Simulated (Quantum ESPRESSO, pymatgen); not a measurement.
# TiO2 (Rutile): relaxed cells against the measured structure

The experiment: a structure determination of TiO2 (Rutile) (American Mineralogist 80 448 1995; from the Crystallography Open Database) gives coordinates of symmetry P4_2/mnm and, in the standard setting, a = 4.5922 Å, c = 2.9574 Å, at 300 K. Of 7 other database entries left by a screen for date, conditions and known doubts (one for each paper, copies merged, outliers from papers on other subjects dropped), 7 agree within 0.3 % on the edges; their volumes differ by -0.1 to +0.1 %. The database also has entries of this formula in I4_1/amd, Pbca and Pbcn, which weren't examined. The calculations give a static lattice, without the thermal and zero-point expansion that the measured cell holds, so a cell somewhat smaller than measured can be the better one. How near does each level of theory come, and at what cost?

Calculated with Quantum ESPRESSO 7.5; plane-wave DFT, scalar-relativistic, without spin-orbit coupling; levels PBE, PBEsol, LDA, vdW-DF-cx, rVV10 and rev-vdW-DF2, program as each step says.

This is a report of a sequence of runs, with most program output left out.

## (1) Set-up

The structure is tetragonal, space group P4_2/mnm (No. 136). Conventional cell: a = 4.592 Å, b = 4.592 Å, c = 2.957 Å, α = 90.00°, β = 90.00°, γ = 90.00°. Nearest to Ti lie 6 O at 1.95 to 1.98 Å. O has 3 Ti at 1.95 to 1.98 Å nearest. Farther neighbours and most contacts between anions are not listed.

As a file:

```cif
data_structure
_symmetry_space_group_name_H-M 'P 1'
_symmetry_Int_Tables_number 1
_cell_length_a 4.5922
_cell_length_b 4.5922
_cell_length_c 2.9574
_cell_angle_alpha 90.000
_cell_angle_beta 90.000
_cell_angle_gamma 90.000
_cell_volume 62.37
loop_
_atom_site_label
_atom_site_type_symbol
_atom_site_fract_x
_atom_site_fract_y
_atom_site_fract_z
_atom_site_occupancy
Ti1 Ti 0.00000 0.00000 0.00000 1
Ti2 Ti 0.50000 0.50000 0.50000 1
O3 O 0.30496 0.30496 0.00000 1
O4 O 0.19504 0.80496 0.50000 1
O5 O 0.69504 0.69504 0.00000 1
O6 O 0.80496 0.19504 0.50000 1
```

## (2) PBE, the base run (Quantum ESPRESSO, GBRV 1.5 ultrasoft)

The work starts with PBE at the base settings of this series. The cutoff is 544 eV.

pw.in

```
&control
  calculation = 'vc-relax'
  pseudo_dir = './'
  outdir = './tmp'
  disk_io = 'none'
  tstress = .true.
  tprnfor = .true.
  forc_conv_thr = 3.89e-04
  etot_conv_thr = 1.0e-4
  nstep = 60
/
&system
  ibrav = 0
  nat = 6
  ntyp = 2
  ecutwfc = 40
  ecutrho = 240
  occupations = 'smearing'
  smearing = 'fd'
  degauss = 0.00367
/
&electrons
  conv_thr = 3.0e-08
  mixing_beta = 0.4
  electron_maxstep = 120
/
&ions
/
&cell
  press_conv_thr = 0.15
/
ATOMIC_SPECIES
  Ti 47.867 ti_pbe_v1.4.uspp.F.UPF
  O 15.999 o_pbe_v1.2.uspp.F.UPF
CELL_PARAMETERS angstrom
  4.59220000 0.00000000 0.00000000
  0.00000000 4.59220000 0.00000000
  0.00000000 0.00000000 2.95740000
ATOMIC_POSITIONS crystal
  Ti 0.00000000 0.00000000 0.00000000
  Ti 0.50000000 0.50000000 0.50000000
  O 0.30496000 0.30496000 0.00000000
  O 0.19504000 0.80496000 0.50000000
  O 0.69504000 0.69504000 0.00000000
  O 0.80496000 0.19504000 0.50000000
K_POINTS automatic
  6 6 9 0 0 0
```

Started as:

```bash
OMP_NUM_THREADS=1 mpirun -n 8 pw.x -nk 8 -in pw.in > pw.x.log
```

It took 52 s on 8 MPI ranks of Arm Neoverse V1, shared host; peak memory 0.6 GiB; 7 min of CPU time.

Relaxation path:

| step | energy less that of the first step (eV) | largest force (eV/Å) | volume (Å³) |
| --- | --- | --- | --- |
| 1 | 0.0000 | 0.1097 | 62.37 |
| 2 | -0.0256 | 0.0754 | 64.23 |
| 3 | -0.0285 | 0.0307 | 63.92 |
| 4 | -0.0291 | 0.0117 | 63.90 |
| 5 | -0.0293 | 0.0049 | 63.96 |
| 6 | -0.0293 | 0.0034 | 63.99 |
| 7 | -0.0293 | 0.0019 | 63.99 |
| 8 | -0.0305 | 0.0019 | 63.99 |

| conventional cell, symmetrised | before | after | change |
| --- | --- | --- | --- |
| a (Å) | 4.592 | 4.645 | +1.2 % |
| b (Å) | 4.592 | 4.645 | +1.2 % |
| c (Å) | 2.957 | 2.965 | +0.3 % |
| volume (Å³/atom) | 10.39 | 10.66 | +2.6 % |

Final coordinates:

```
CELL_PARAMETERS angstrom
4.64548 0.00000 0.00000
0.00000 4.64548 0.00000
0.00000 0.00000 2.96516
ATOMIC_POSITIONS crystal
Ti 0.00000 0.00000 0.00000
Ti 0.50000 0.50000 0.50000
O 0.30508 0.30508 0.00000
O 0.19492 0.80508 0.50000
O 0.69492 0.69492 0.00000
O 0.80508 0.19492 0.50000
```

Quantum ESPRESSO ends a cell relaxation with one calculation on a basis chosen anew, whose energy isn't comparable with those of the walk. The program keeps the symmetry of the start, so no distortion to lower symmetry was tested.

Conventional cell: a = 4.6455 Å (+1.16 %), c = 2.9652 Å (+0.26 %); volume 10.665 Å³ an atom.

PBE: volume error +2.6 %.

## (3) PBEsol

PBEsol was built with lattice constants of solids in mind.

Edit pw.in of step 2 so:

```diff
@@ -32,4 +32,4 @@
 ATOMIC_SPECIES
-  Ti 47.867 ti_pbe_v1.4.uspp.F.UPF
-  O 15.999 o_pbe_v1.2.uspp.F.UPF
+  Ti 47.867 ti_pbesol_v1.4.uspp.F.UPF
+  O 15.999 o_pbesol_v1.2.uspp.F.UPF
 CELL_PARAMETERS angstrom
```

The job ended after 39 s (8 MPI ranks; peak memory 0.6 GiB).

Conventional cell: a = 4.5941 Å (+0.04 %), c = 2.9404 Å (-0.57 %); volume 10.343 Å³ an atom.

PBEsol: volume error -0.5 %, against +2.6 % for PBE; the edges move by 1.11 % at most.

## (4) LDA

LDA binds too strongly as a rule, so it should give a small cell.

Edit pw.in of step 3 so:

```diff
@@ -32,4 +32,4 @@
 ATOMIC_SPECIES
-  Ti 47.867 ti_pbesol_v1.4.uspp.F.UPF
-  O 15.999 o_pbesol_v1.2.uspp.F.UPF
+  Ti 47.867 ti_lda_v1.4.uspp.F.UPF
+  O 15.999 o_lda_v1.2.uspp.F.UPF
 CELL_PARAMETERS angstrom
```

Wall time 39 s (8 MPI ranks); peak memory 0.6 GiB.

Conventional cell: a = 4.5534 Å (-0.84 %), c = 2.9207 Å (-1.24 %); volume 10.093 Å³ an atom.

LDA: volume error -2.9 %, against +2.6 % for PBE; the edges move by 1.98 % at most.

## (5) vdW-DF-cx

vdW-DF-cx is a nonlocal functional that holds dispersion in the density itself; it runs on the PBE potentials.

Edit pw.in of step 4 so:

```diff
@@ -20,2 +20,3 @@
   degauss = 0.00367
+  input_dft = 'vdw-df-cx'
 /
@@ -32,4 +33,4 @@
 ATOMIC_SPECIES
-  Ti 47.867 ti_lda_v1.4.uspp.F.UPF
-  O 15.999 o_lda_v1.2.uspp.F.UPF
+  Ti 47.867 ti_pbe_v1.4.uspp.F.UPF
+  O 15.999 o_pbe_v1.2.uspp.F.UPF
 CELL_PARAMETERS angstrom
```

It took 60 s on 8 MPI ranks; peak memory 0.93 GiB; 7.9 min of CPU time.

Conventional cell: a = 4.6015 Å (+0.20 %), c = 2.9506 Å (-0.23 %); volume 10.413 Å³ an atom.

vdW-DF-cx: volume error +0.2 %, against +2.6 % for PBE; the edges move by 0.95 % at most.

## (6) rVV10

rVV10 joins a stiff exchange to a nonlocal correlation term; it runs on the PBE potentials.

Edit pw.in of step 5 so:

```diff
@@ -20,3 +20,3 @@
   degauss = 0.00367
-  input_dft = 'vdw-df-cx'
+  input_dft = 'rvv10'
 /
```

It took 65 s on 8 MPI ranks; peak memory 0.92 GiB; 8.6 min of CPU time.

Conventional cell: a = 4.6482 Å (+1.22 %), c = 2.9830 Å (+0.86 %); volume 10.741 Å³ an atom.

rVV10: volume error +3.3 %, against +2.6 % for PBE; the edges move by 0.60 % at most.

## (7) rev-vdW-DF2

rev-vdW-DF2 pairs the second vdW-DF kernel with a softer exchange; it runs on the PBE potentials.

Edit pw.in of step 6 so:

```diff
@@ -20,3 +20,3 @@
   degauss = 0.00367
-  input_dft = 'rvv10'
+  input_dft = 'vdw-df2-b86r'
 /
```

It took 66 s on 8 MPI ranks; peak memory 0.92 GiB; 8.8 min of CPU time.

Conventional cell: a = 4.6176 Å (+0.55 %), c = 2.9596 Å (+0.07 %); volume 10.518 Å³ an atom.

rev-vdW-DF2: volume error +1.2 %, against +2.6 % for PBE; the edges move by 0.60 % at most.

## (8) PBE (QE, PseudoDojo)

Quantum ESPRESSO runs PBE again with another set of potentials, PseudoDojo 0.4.1 norm-conserving, and a cutoff of 1143 eV that wasn't tested.

Edit pw.in of step 7 so:

```diff
@@ -15,4 +15,4 @@
   ntyp = 2
-  ecutwfc = 40
-  ecutrho = 240
+  ecutwfc = 84
+  ecutrho = 336
   occupations = 'smearing'
@@ -20,3 +20,2 @@
   degauss = 0.00367
-  input_dft = 'vdw-df2-b86r'
 /
@@ -33,4 +32,4 @@
 ATOMIC_SPECIES
-  Ti 47.867 ti_pbe_v1.4.uspp.F.UPF
-  O 15.999 o_pbe_v1.2.uspp.F.UPF
+  Ti 47.867 Ti.upf
+  O 15.999 O.upf
 CELL_PARAMETERS angstrom
```

Elapsed: 3.1 min, on 8 MPI ranks; peak memory 0.77 GiB; 25 min of CPU time.

Conventional cell: a = 4.6376 Å (+0.99 %), c = 2.9629 Å (+0.19 %); volume 10.620 Å³ an atom.

PBE (QE, PseudoDojo): volume error +2.2 %, against +2.6 % for PBE; the edges move by 0.17 % at most.

## (9) Side by side

| run | Δa (%) | Δc (%) | c/a | ΔV (%) | largest atom shift from the start (Å) | wall time |
| --- | --- | --- | --- | --- | --- | --- |
| PBE | +1.16 | +0.26 | 0.6383 | +2.6 | 0.001 | 52 s |
| PBEsol | +0.04 | -0.57 | 0.6400 | -0.5 | 0.003 | 39 s |
| LDA | -0.84 | -1.24 | 0.6414 | -2.9 | 0.007 | 39 s |
| vdW-DF-cx | +0.20 | -0.23 | 0.6412 | +0.2 | 0.005 | 60 s |
| rVV10 | +1.22 | +0.86 | 0.6418 | +3.3 | 0.004 | 65 s |
| rev-vdW-DF2 | +0.55 | +0.07 | 0.6409 | +1.2 | 0.004 | 66 s |
| PBE (QE, PseudoDojo) | +0.99 | +0.19 | 0.6389 | +2.2 | 0.001 | 3.1 min |

The measured c/a is 0.6440. Shifts are changes of fractional coordinates times the final cell. Quantum ESPRESSO times are on 8 MPI ranks of Arm Neoverse V1, shared host.

## (10) Results

```yaml
measured_volume: 10.394 Å³ an atom
range_over_the_levels_shown_base_settings: -2.9 to +3.3 %
a_vdw_df_cx: 4.6015 Å (measured 4.5922 Å)
c_vdw_df_cx: 2.9506 Å (measured 2.9574 Å)
```

What this shows: Among the levels shown here at base settings, second runs of a level in another program or with other potentials apart, nearest the measured volume is vdW-DF-cx (+0.2 %) and furthest rVV10 (+3.3 %). Thermal and zero-point motion add to the measured volume, from a few tenths of a percent in stiff or open networks to a few percent in soft salts, soft metals and crystals of the lightest elements, and a static lattice lacks it, so the fair target lies somewhat below the measured value, by an amount that wasn't calculated. The order among levels that lie close together is therefore not settled, and convergence was looked at for the base level at most. LDA and PBE bracket the measured volume, as they mostly do. PBE (QE, PseudoDojo) lands -0.4 points from the PBE run with GBRV potentials; its own cutoff and mesh weren't tested. The runs carry no spin, though the d shell may be open here. Among the Quantum ESPRESSO levels shown, wall times run from 39 s (LDA) to 66 s (rev-vdW-DF2); they depend on the number of relaxation steps and on a shared host as well as on the functional. The series held 9 more runs that this account leaves out, of which 2 used unsound settings on purpose. A further level at base settings is among them, so «nearest», «furthest» and the ranges hold for the levels shown alone.

[Logs are printed without paths, hosts, clocks, repeated set-up lines and the standing remarks that a program may print on its own settings, such as how far it seeks lower states.]

[Hosts, paths, dates, database ids (printed as entryN), source tags and the programs' standing remarks are cut or masked in the printed files.]

[Quantum ESPRESSO's closing line is left out.]
